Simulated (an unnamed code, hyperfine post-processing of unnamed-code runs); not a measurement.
# Fermi-contact shifts in KMnF3

How far does Mn shift the 19F and 39K resonances of KMnF3 at 330 K?

Program: the unnamed code. Level of theory: DFT, PBEsol+U, plane-wave PAW, default files (PAW set soft_2), collinear spin, scalar-relativistic. Results are calculated unless marked as measured.

### Step 1. The structure

It takes space group I4/mcm (No. 140, tetragonal). Conventional cell: a = 5.876 Å, b = 5.876 Å, c = 8.418 Å, α = 90.00°, β = 90.00°, γ = 90.00°. Nearest to Mn lie 6 F at 2.10 to 2.11 Å. K has 12 F at 2.70 to 3.24 Å nearest. Nearest to F lie 2 Mn at 2.11 Å and 4 K at 2.70 to 3.24 Å. Nearest to F lie 2 Mn at 2.10 Å and 4 K at 2.94 Å. Farther neighbours and most contacts between anions are not listed.

The cell is a computed entry of the Materials Project; it need not be the form that is stable at ambient conditions. The atoms were relaxed beforehand at this level of theory at fixed cell, with all moments parallel.

### Step 2. Saturated spin state

With all Mn moments parallel, the spin density at each nucleus is that of the fully magnetised paramagnet. A Hubbard U holds the open shell closer to the ion than the plain functional does, which changes how much spin reaches the ligands.

Input file input.yaml:

```yaml
crystal:
  lattice:
    - [-2.9379663252, 2.9379663252, 4.2088483726]
    - [2.9379663252, -2.9379663252, 4.2088483726]
    - [2.9379663252, 2.9379663252, -4.2088483726]
  atoms:
    - { symbol: Mn, position: [0.0, 0.0, 0.0], spin: 5.0 }
    - { symbol: Mn, position: [0.5, 0.5, 0.0], spin: 5.0 }
    - { symbol: K, position: [0.75, 0.25, 0.5] }
    - { symbol: K, position: [0.25, 0.75, 0.5] }
    - { symbol: F, position: [0.2032319145, 0.2967680855, 0.5] }
    - { symbol: F, position: [0.7032319145, 0.2032319145, 0.906463829] }
    - { symbol: F, position: [0.7967680855, 0.7032319145, 0.5] }
    - { symbol: F, position: [0.2967680855, 0.7967680855, 0.093536171] }
    - { symbol: F, position: [0.25, 0.25, 0.0] }
    - { symbol: F, position: [0.75, 0.75, 0.0] }
magnetization:
  spin_polarized: true
kpoints:
  mp_grid: { grid: [6, 6, 6] }
scf:
  lower_state_search: "off"
  occupations: { method: fermi_dirac, width: 0.02 }
hamiltonian:
  xc: pbesol
  hubbard: [{ species: Mn, l: d, u_eff: 3.9 }]
output:
  efg:
    contact_densities: true
    quadrupole_moments_barn: { Mn: 0.33, K: 0.0603 }
  forces: false
  write_density: true
  write_potential: true
  elf: true
  volumetric_format: npy
```

Command:

```sh
dft run input.yaml --threads 4 --pin off --max-ram 8192MiB --backend cpu --events-out ev --progress --plain --runs-dir out
```

Numbers of over 12 decimals in the logs are rounded to 6 here.

Log:

```text
[a pick of lines, long numbers rounded; other set-up, energy and force rows are left out]
Functional definition: PBEsol
Crystal: 10 atoms, lattice volume = 145.317 Å³
Basis set: ecut = 420 eV, 2791 PW (Γ)
Symmetry: 16 space group operations
Magnetic group: BNS 140.541 (UNI 1201), of the structure as read, at distance tolerance 5.3e-5 Å
k-points: 30 of 216
Functional: x = pbesol(κ = 0.804, μ = 0.123457), c = pbesol(β = 0.046)
SCF iter   1: F=—  HF=-15606.673882 eV  |F-HF|=—  |Δ(HF+E_count)|=         —  Δρ=3.75e-1 (↑1.57e-1 ↓3.75e-1)  dr2=3.81e2  dr2_m=2.09e1  M=5.601 μB ∫|m|=5.601 μB  β_m=0.30  ethr=3.10e-3  ⟨swp⟩=7.8  Hψ=14859  notcnv=0  defer=14
preconditioner: auto → Kerker (q_TF=auto, 2.519 Å⁻¹)  [metal: Δε(μ)=0.002 eV  Ē_g=13.103 eV  σ=0.020 eV  W_gap=0.03  n_scr=50 (ndim 8)  ℏωp=25.8 eV  f_vac=0.010  D(μ)=22.11/eV (n_scr^D=338)]
SCF iter   2: F=—  HF=-15580.911854 eV  |F-HF|=—  |Δ(HF+E_count)|=    2.58e1  Δρ=4.67e-2 (↑4.63e-2 ↓4.67e-2)  dr2=6.54e0  dr2_m=1.03e-1  M=10.000 μB ∫|m|=10.003 μB  β_m=0.30  ethr=3.10e-3  ⟨swp⟩=5.0  Hψ=11099  notcnv=0  defer=351
preconditioner: auto → Resta (q_TF=auto, 2.519 Å⁻¹)  ε∞=3.8  [insulator: Δε(μ)=1.792 eV  Ē_g=15.513 eV  σ=0.020 eV  W_gap=1.00  n_scr=50 (ndim 8)  ℏωp=25.8 eV  f_vac=0.006  D(μ)=0.00/eV (n_scr^D=0)  ε∞_Penn≈3.8]
SCF iter   3: F=—  HF=-15579.463537 eV  |F-HF|=—  |Δ(HF+E_count)|=    1.45e0  Δρ=2.79e-2 (↑2.32e-2 ↓2.79e-2)  dr2=2.31e0  dr2_m=8.49e-2  M=10.000 μB ∫|m|=10.004 μB  β_m=0.30  ethr=3.10e-3  ⟨swp⟩=3.2  Hψ=7676  notcnv=0  defer=390
SCF iter   4: F=—  HF=-15579.243980 eV  |F-HF|=—  |Δ(HF+E_count)|=   2.20e-1  Δρ=1.71e-2 (↑1.33e-2 ↓1.71e-2)  dr2=9.68e-1  dr2_m=7.36e-2  M=10.000 μB ∫|m|=10.005 μB  β_m=0.50  ethr=2.57e-3  ⟨swp⟩=3.2  Hψ=5842  notcnv=0  defer=379
SCF iter   5: F=—  HF=-15579.414448 eV  |F-HF|=—  |Δ(HF+E_count)|=   1.70e-1  Δρ=6.16e-3 (↑4.65e-3 ↓6.16e-3)  dr2=1.51e-1  dr2_m=8.26e-3  M=10.000 μB ∫|m|=10.005 μB  β_m=0.65  ethr=1.08e-3  ⟨swp⟩=3.4  Hψ=6992  notcnv=0  defer=387
SCF iter   6: F=—  HF=-15579.459447 eV  |F-HF|=—  |Δ(HF+E_count)|=   4.50e-2  Δρ=2.12e-3 (↑2.12e-3 ↓1.73e-3)  dr2=1.55e-2  dr2_m=2.71e-4  M=10.000 μB ∫|m|=10.005 μB  β_m=0.74  ethr=1.68e-4  ⟨swp⟩=3.7  Hψ=7008  notcnv=0  defer=387
SCF iter   7: F=—  HF=-15579.460372 eV  |F-HF|=—  |Δ(HF+E_count)|=   9.26e-4  Δρ=9.46e-4 (↑9.46e-4 ↓9.07e-4)  dr2=3.34e-3  dr2_m=5.74e-5  M=10.000 μB ∫|m|=10.005 μB  β_m=0.70  ethr=1.72e-5  ⟨swp⟩=3.6  Hψ=5977  notcnv=0  defer=387
SCF iter   8: F=—  HF=-15579.460336 eV  |F-HF|=—  |Δ(HF+E_count)|=   3.63e-5  Δρ=2.34e-4 (↑2.34e-4 ↓2.07e-4)  dr2=2.61e-4  dr2_m=1.39e-6  M=10.000 μB ∫|m|=10.005 μB  β_m=0.85  ethr=3.71e-6  ⟨swp⟩=2.4  Hψ=5853  notcnv=0  defer=387
SCF iter   9: F=—  HF=-15579.460581 eV  |F-HF|=—  |Δ(HF+E_count)|=   2.45e-4  Δρ=5.10e-5 (↑4.78e-5 ↓5.10e-5)  dr2=7.74e-6  dr2_m=5.53e-7  M=10.000 μB ∫|m|=10.004 μB  β_m=0.88  ethr=2.90e-7  ⟨swp⟩=2.2  Hψ=5727  notcnv=0  defer=387
SCF iter  10: F=—  HF=-15579.460587 eV  |F-HF|=—  |Δ(HF+E_count)|=   5.76e-6  Δρ=4.59e-5 (↑4.59e-5 ↓4.17e-5)  dr2=5.88e-6  dr2_m=1.23e-7  M=10.000 μB ∫|m|=10.005 μB  β_m=0.72  ethr=8.60e-9  ⟨swp⟩=2.0  Hψ=5843  notcnv=0  defer=387
SCF iter  11: F=—  HF=-15579.460586 eV  |F-HF|=—  |Δ(HF+E_count)|=   1.35e-6  Δρ=1.04e-5 (↑1.04e-5 ↓5.46e-6)  dr2=1.25e-7  dr2_m=3.47e-8  M=10.000 μB ∫|m|=10.005 μB  β_m=0.86  ethr=6.53e-9  ⟨swp⟩=2.0  Hψ=5303  notcnv=0  defer=387
SCF iter  12: F=-15579.460586 eV  HF=-15579.460586 eV  |F-HF|=5.54e-9  |Δ(HF+E_count)|=   1.46e-7  Δρ=1.40e-6 (↑1.40e-6 ↓1.11e-6)  dr2=7.53e-9  dr2_m=2.31e-10  M=10.000 μB ∫|m|=10.005 μB  ethr=1.11e-10  ⟨swp⟩=11.4  Hψ=14219  notcnv=0
SCF 1 converged in 12 iterations: F = -15579.460586 eV  dr2 = 7.53e-9
SCF converged after 12 iterations
Magnetization: 10.0000 μB (50.0000 up, 40.0000 down)
Absolute magnetization: 10.0045 μB (∫|ρ↑−ρ↓|, with the PAW one-centre terms)
Per-site moments (μB) at R_I (Å): [(4.216477, 0.868075), (4.216477, 0.868075), (0.000713516, 1.113041), (0.000713516, 1.113041), (0.051559, 0.871817), (0.051559, 0.871817), (0.051559, 0.871817), (0.051559, 0.871817), (0.052357, 0.868075), (0.052357, 0.868075)]
Free energy (F): -15579.460586 eV
Fermi energy:    7.221359 eV
--- PAW observables at the nuclei: V_zz in 10²¹ V/m², potentials from the cell's mean, atoms counted from 1 ---
  atom   1  Mn V_zz =    -0.101759   η = 0.0000   by run symmetry: allowed   C_q = -0.8120 MHz
            electrostatic potential = -3025.797624 V   contact ρ = 87570.707442 e/Å³   contact ρ_s (e/Å³): all electrons -4.588096, valence +5.499218
  atom   2  Mn V_zz =    -0.101759   η = 0.0000   by run symmetry: allowed   C_q = -0.8120 MHz
            electrostatic potential = -3025.797624 V   contact ρ = 87570.707442 e/Å³   contact ρ_s (e/Å³): all electrons -4.588096, valence +5.499218
  atom   3  K  V_zz =    -1.282983   η = 0.0000   by run symmetry: allowed   C_q = -1.8706 MHz
            electrostatic potential = -2065.632894 V   contact ρ = 34664.959379 e/Å³   contact ρ_s (e/Å³): all electrons -0.009297, valence -0.008454
  atom   4  K  V_zz =    -1.282983   η = 0.0000   by run symmetry: allowed   C_q = -1.8706 MHz
            electrostatic potential = -2065.632894 V   contact ρ = 34664.959379 e/Å³   contact ρ_s (e/Å³): all electrons -0.009297, valence -0.008454
  atom   5  F  V_zz =    +6.360310   η = 0.0110   by run symmetry: allowed
            electrostatic potential = -736.728475 V   contact ρ = 3109.144288 e/Å³   contact ρ_s (e/Å³): all electrons +0.846506, valence +0.981856
  atom   6  F  V_zz =    +6.360310   η = 0.0110   by run symmetry: allowed
            electrostatic potential = -736.728475 V   contact ρ = 3109.144288 e/Å³   contact ρ_s (e/Å³): all electrons +0.846506, valence +0.981856
  atom   7  F  V_zz =    +6.360310   η = 0.0110   by run symmetry: allowed
            electrostatic potential = -736.728475 V   contact ρ = 3109.144288 e/Å³   contact ρ_s (e/Å³): all electrons +0.846506, valence +0.981856
  atom   8  F  V_zz =    +6.360310   η = 0.0110   by run symmetry: allowed
            electrostatic potential = -736.728475 V   contact ρ = 3109.144288 e/Å³   contact ρ_s (e/Å³): all electrons +0.846506, valence +0.981856
  atom   9  F  V_zz =    +6.416422   η = 0.0000   by run symmetry: allowed
            electrostatic potential = -736.656228 V   contact ρ = 3109.137600 e/Å³   contact ρ_s (e/Å³): all electrons +0.871402, valence +1.009328
  atom  10  F  V_zz =    +6.416422   η = 0.0000   by run symmetry: allowed
            electrostatic potential = -736.656228 V   contact ρ = 3109.137600 e/Å³   contact ρ_s (e/Å³): all electrons +0.871402, valence +1.009328
--- Band table (eV; the first three rows and the last of 60) ---
  k-point 0 ↑: bands = ["-74.2504", "-74.2503", "-43.1491", "-43.1470", "-43.1466", "-43.1466", "-43.1443", "-43.1443", "-22.8224", "-22.7857", "-17.0214", "-16.6940", "-16.6939", "-16.6744", "-16.6333", "-16.6333", "-6.5397", "-6.5397", "-6.4540", "-6.3845", "-6.3799", "-6.3799", "-0.9978", "-0.6751", "-0.6473", "0.2512", "0.2903", "0.2903", "0.4850", "0.5451", "0.5451", "2.0809", "2.0977", "2.0977", "2.2689", "2.2689", "2.2723", "2.2912", "2.3282", "2.3282", "2.4131", "2.6780", "2.6780", "2.9790", "3.2029", "3.7959", "3.7959", "3.9340", "5.8322", "5.9011", "8.5081", "12.4266", "12.4421", "12.4421", "12.5419", "13.0987", "14.9242", "14.9242", "15.0906", "15.1788"]
  k-point 1 ↑: bands = ["-74.2504", "-74.2503", "-43.1491", "-43.1470", "-43.1466", "-43.1460", "-43.1449", "-43.1443", "-22.8188", "-22.7883", "-17.0001", "-16.6969", "-16.6895", "-16.6740", "-16.6679", "-16.6362", "-6.5204", "-6.4913", "-6.4384", "-6.3847", "-6.3774", "-6.3728", "-0.9529", "-0.6714", "-0.3963", "0.1562", "0.2162", "0.3764", "0.3990", "0.5003", "0.5673", "1.6603", "1.7311", "1.8728", "2.0289", "2.1704", "2.1974", "2.2498", "2.3073", "2.5431", "2.5861", "2.9219", "2.9248", "3.1081", "3.5217", "3.7083", "3.7802", "3.9658", "5.4344", "5.8850", "8.9793", "12.4734", "12.5944", "12.6499", "12.7870", "13.3451", "14.6217", "14.9538", "15.0396", "15.0543"]
  k-point 2 ↑: bands = ["-74.2504", "-74.2504", "-43.1492", "-43.1469", "-43.1467", "-43.1462", "-43.1448", "-43.1443", "-22.8115", "-22.7935", "-16.9625", "-16.7350", "-16.7028", "-16.6770", "-16.6707", "-16.6403", "-6.4817", "-6.4085", "-6.3930", "-6.3918", "-6.3631", "-6.3585", "-0.9400", "-0.6836", "-0.4813", "0.0651", "0.3470", "0.5472", "0.6489", "0.6833", "0.7061", "1.2401", "1.2874", "1.5436", "1.8046", "2.0942", "2.1375", "2.1622", "2.1674", "2.4262", "2.5706", "3.0269", "3.3058", "3.3389", "3.5656", "3.6217", "3.7540", "4.4142", "4.5148", "5.8825", "10.1798", "12.5177", "12.6839", "13.1519", "13.3106", "13.7309", "13.8838", "14.8161", "14.9520", "15.0571"]
  k-point 29 ↓: bands = ["-69.1872", "-69.1872", "-38.1784", "-38.1757", "-38.1757", "-38.1738", "-38.1712", "-38.1712", "-22.8043", "-22.7948", "-16.7805", "-16.6487", "-16.5875", "-16.5363", "-16.5363", "-16.4374", "-6.4538", "-6.4538", "-6.3691", "-6.3691", "-6.3438", "-6.3209", "0.0550", "0.4477", "0.8769", "0.8769", "0.9080", "1.1150", "1.1614", "1.5430", "1.7956", "1.7956", "1.9394", "1.9394", "1.9908", "1.9908", "2.0979", "2.3713", "2.3713", "2.5878", "10.6023", "10.7921", "10.7921", "10.9154", "11.0047", "11.0047", "11.0756", "11.1249", "11.3450", "11.7867", "12.4218", "13.0226", "13.2291", "13.2770", "14.0777", "14.0777", "14.5285", "15.0858", "15.0858", "15.1347"]
Occupation matrices written to <dir>
```

Wall time 12 s (4 threads of Arm Neoverse V2, shared host); peak memory 0.84 GiB.

The cell holds 10.00 μB on 2 Mn, so S = 2.50. The contact field is B = (2μ₀/3) μB ρ_s, 7.769 T for 1 e/Å³, and A_iso = γB/(2πS) sums over all ions. The valence part leaves out the polarisation of the shells that the files keep in the core (H has none; for Li and Na most or all inner electrons count as valence):

```csv
site,atom,atoms in cell,links to Mn,field (T),valence part (T),A_iso (MHz)
F(1),5,4,bonded to 2 Mn at 2.11 Å,6.58,7.63,105
F(2),9,2,bonded to 2 Mn at 2.10 Å,6.77,7.84,109
K,3,2,8 Mn through links of 82 to 90° (16) and 97° (8),-0.0722,-0.0657,-0.0575
```

Spin density in the ac plane of the conventional cell at fractional y = 0.000, with atoms of Mn and K and F within 0.2 Å of it.

Ten even steps from '0' (0.0 e/Å³) to '9' (7.4 e/Å³), each cell a mean:
```
7200000000000015
1000000000000001
0000000000000000
0000000000000000
0000000000000000
0000000000000000
0000000000000000
0000000000000000
0000000000000000
3100000000000002
9300000000000017
7200000000000015
1000000000000001
0000000000000000
0000000000000000
0000000000000000
0000000000000000
0000000000000000
0000000000000000
0000000000000000
3100000000000002
9300000000000017
```
Columns run along a (5.9 Å), rows up along c (8.4 Å), edges of the conventional cell, whose origin can differ from the input's. Atoms in or near the plane, at fractional coordinates: Mn at (0.00, 0.00), Mn at (0.00, 0.50), K at (0.50, 0.75), K at (0.50, 0.25), F at (0.00, 0.25), F at (0.00, 0.75).

### Step 3. One ion reversed at a time

Above the ordering point the moments are not free: their couplings set the Weiss constant, which scales every shift. Reversing one ion measures these couplings, and shows at once how much of each shift that ion sends.

input.yaml: that of step 2 with these lines changed.

```diff
@@ -6,4 +6,4 @@
   atoms:
-    - { symbol: Mn, position: [0.0, 0.0, 0.0], spin: 5.0 }
-    - { symbol: Mn, position: [0.5, 0.5, 0.0], spin: 5.0 }
+    - { symbol: Mn, position: [0.0, 0.0, 0.0], spin: -4.2 }
+    - { symbol: Mn, position: [0.5, 0.5, 0.0], spin: 4.2 }
     - { symbol: K, position: [0.75, 0.25, 0.5] }
@@ -31,5 +31 @@
   forces: false
-  write_density: true
-  write_potential: true
-  elf: true
-  volumetric_format: npy
```

Log:

```text
[a pick of lines, long numbers rounded; other set-up, energy and force rows are left out]
[...]
atom   1  Mn V_zz =    -0.104516   η = 0.0000   by run symmetry: allowed   C_q = -0.8340 MHz
[...]
atom   2  Mn V_zz =    -0.104516   η = 0.0000   by run symmetry: allowed   C_q = -0.8340 MHz
[...]
atom   3  K  V_zz =    -1.280600   η = 0.0000   by run symmetry: allowed   C_q = -1.8672 MHz
[...]
atom   4  K  V_zz =    -1.280600   η = 0.0000   by run symmetry: allowed   C_q = -1.8672 MHz
[...]
atom   5  F  V_zz =    +6.462354   η = 0.0098   by run symmetry: allowed
[...]
atom   6  F  V_zz =    +6.462354   η = 0.0098   by run symmetry: allowed
[...]
atom   7  F  V_zz =    +6.462354   η = 0.0098   by run symmetry: allowed
[...]
atom   8  F  V_zz =    +6.462354   η = 0.0098   by run symmetry: allowed
[...]
atom   9  F  V_zz =    +6.513157   η = 0.0000   by run symmetry: allowed
[...]
atom  10  F  V_zz =    +6.513157   η = 0.0000   by run symmetry: allowed
[...]
Occupation matrices written to <dir>
```

It took 11 s on 4 threads; peak memory 0.9 GiB.

The parallel state has -15579.4606 eV at zero smearing. Each flip reverses one ion with all its periodic images. It gives an energy and, by half the change of the contact field, the share of that set of ions in each shift at 330 K (ppm; atoms of one site can get unlike shares):

```csv
atom reversed,energy (eV),change (meV),F(1),F(2),K
Mn1,-15579.5106,-50.0,15600,16100,-172
```

In mean-field theory Θ = ΔE (S + 1) / (6 S k_B): Θ = -135 K. Couplings between an ion and its own images are missing, but in this cell they lie beyond the nearest magnetic neighbours. Θ = 0 is used for the shifts.

### Step 4. The ladder of functionals

Spin transfer to the ligands hangs on how far the functional delocalises the open shell, so other levels show how much the fields depend on it.

Contact fields (T) with all moments parallel; times on 4 threads of Arm Neoverse V2, shared host. PBE0 ran on a 4×4×4 mesh, against 6×6×6 for the first row. Each level takes the cutoff that its files ask for.

```csv
level,moment (μB),time,F(1),F(2),K
PBEsol +U Mn 3.9 eV,10.00,12 s,6.58,6.77,-0.0722
r2SCAN +U Mn 2.5 eV,10.00,23 s,7.60,7.79,-0.190
r2SCAN,10.00,23 s,8.40,8.61,-0.250
PBE0,10.00,52 s,7.09,7.27,-0.233
```

### Step 5. Scaling to the paramagnet

The shift is δ = B · g μB (S + 1) / (3 k_B (T − Θ)) with g = 2; at 330 K and Θ = 0 K one tesla gives 4749 ppm. The anisotropy is a sum over point dipoles on the Mn ions, scaled alike; on atoms bound to Mn, spin in their own p shell adds an anisotropy that this leaves out.

```csv
site,nucleus,δ_iso (ppm),with the calculated Θ,reduced anisotropy (ppm),asymmetry
F(1),19F,31200,22200,8290,0.07
F(2),19F,32200,22800,8870,0.00
K,39K,-343,-243,46,0.00
```

The reduced anisotropy is δ_zz − δ_iso, with zz the principal value farthest from δ_iso. The Weiss constant adds its own doubt: exchange couplings from semilocal functionals with a U can miss even their sign, and a Θ lower by 100 K would lower every shift by 23 %.

### Step 6. A run that failed

One trial run was spoilt on purpose (a keyword of another program).

input.yaml: that of step 3 with these lines changed.

```diff
@@ -6,4 +6,4 @@
   atoms:
-    - { symbol: Mn, position: [0.0, 0.0, 0.0], spin: -4.2 }
-    - { symbol: Mn, position: [0.5, 0.5, 0.0], spin: 4.2 }
+    - { symbol: Mn, position: [0.0, 0.0, 0.0], spin: 5.0 }
+    - { symbol: Mn, position: [0.5, 0.5, 0.0], spin: 5.0 }
     - { symbol: K, position: [0.75, 0.25, 0.5] }
@@ -20,2 +20,3 @@
   mp_grid: { grid: [6, 6, 6] }
+  KSPACING: 400
 scf:
@@ -23,2 +24,3 @@
   occupations: { method: fermi_dirac, width: 0.02 }
+  max_iter: 60
 hamiltonian:
@@ -30,2 +32,2 @@
     quadrupole_moments_barn: { Mn: 0.33, K: 0.0603 }
-  forces: false
+  forces: true
```

Log:

```text
Error: YAML parse error: error: line 21 column 3: unknown field `KSPACING`, expected one of mp_grid, list, band_path, initial_grid, further_shifts
  --> <input>:21:3
   |
19 | kpoints:
20 |   mp_grid: { grid: [6, 6, 6] }
21 |   KSPACING: 400
   |   ^ unknown field `KSPACING`, expected one of mp_grid, list, band_path, initial_grid, further_shifts
22 | scf:
23 |   lower_state_search: "off"
   |
```

The job ended after 0.02 s (4 threads; peak memory 0.021 GiB).

The program refused it. It gives no fields.

### Step 7. Summary of results

* spin of Mn: 2.50
* Weiss constant, mean field (rough, not used): -135 K
* 19F contact shift at 330 K, Θ = 0 K: 31200, 32200 ppm
* 39K contact shift at 330 K, Θ = 0 K: -343 ppm

At 330 K the Mn moments shift 19F on F(1) by 31200 ppm, 19F on F(2) by 32200 ppm and 39K on K by -343 ppm, scaled with a pure Curie law. No measured Weiss constant is at hand, and the one from single flips is too rough to scale with, so the shifts are given for a pure Curie law; each 30 K of Θ would move them by about 9 %. The calculated Θ of -135 K would multiply them by 0.71. Over the levels shown that keep the moment, the field at F(1) runs from 6.58 T (PBEsol +U Mn 3.9 eV) to 8.40 T (r2SCAN). 1 further run of this session (trial settings, or flips that did not finish) is not shown. The shift of K is negative: the spin density at the nucleus is opposite to the Mn moments, the mark of spin polarisation outweighing delocalisation. All this holds only well above the ordering temperature and the strongest exchange, neither of which is computed. The orbital (chemical) shift and the pseudocontact shift from g anisotropy are not included. For anions bound to the magnetic ion the point-dipole anisotropy lacks the spin in their own p orbitals, and their lines are broad and relax fast. The dipole sum is for a spherical crystallite; bulk susceptibility, which broadens real lines, and quadrupolar couplings are left out.

[Logs are printed without paths, hosts, clocks, repeated set-up lines and the standing remarks that a program may print on its own settings, such as how far it seeks lower states.]

[Hosts, paths, dates, database ids (printed as entryN), source tags and the programs' standing remarks are cut or masked in the printed files.]
